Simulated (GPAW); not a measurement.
Planning a run of GPAW 26.7.0 on Selenium (P3_121, 3 atoms a cell). The input:

```python
import json
import numpy as np
from gpaw.mpi import world
from gpaw.response.g0w0 import G0W0

gw = G0W0('full.gpw',
    filename='gw',
    kpts=[0, 13],
    bands=(7, 11),
    ecut=48,
    nbands=61,
    integrate_gamma='WS',
    ppa=True,
    xc='rALDA',
    fxc_mode='GWG')
gw.calculate()
res = {mode: {k: v for k, v in r.items() if k != 'sigma_eskwn'}
       for mode, r in gw.all_results.items()}

if world.rank == 0:
    with open('result.json', 'w') as f:
        json.dump(res, f, default=lambda x: x.tolist())
```

```sh
mpirun -n 4 gpaw python run.py
```

The stored states that it reads are on a 3×3×4 mesh. Symmetry: P3_121, No. 152, trigonal system. Conventional cell: a = 4.366 Å, b = 4.366 Å, c = 4.954 Å, α = 90.00°, β = 90.00°, γ = 120.00°. Se has 2 Se at 2.37 Å nearest.

**Question.** How long will it take on 4 MPI ranks of Arm Neoverse V1, shared host, and how much memory?

It took 55 s; on shared hardware allow 27 s to 1.8 min. Peak host memory was 1.8 GiB.

The screening grows as filled bands × empty bands × pairs of k points, times the square of the screening basis for the matrix.

[Paths, hosts, dates, memory and timing lines, banners, echoed tables and standing remarks are left out of the program output.]

[Logs are printed without paths, hosts, clocks, repeated set-up lines and the standing remarks that a program may print on its own settings, such as how far it seeks lower states.]

[Runs of the session that timed out or met a known fault of the program may be left out.]

[Hosts, paths, dates, database ids (printed as entryN), source tags and the programs' standing remarks are cut or masked in the printed files.]
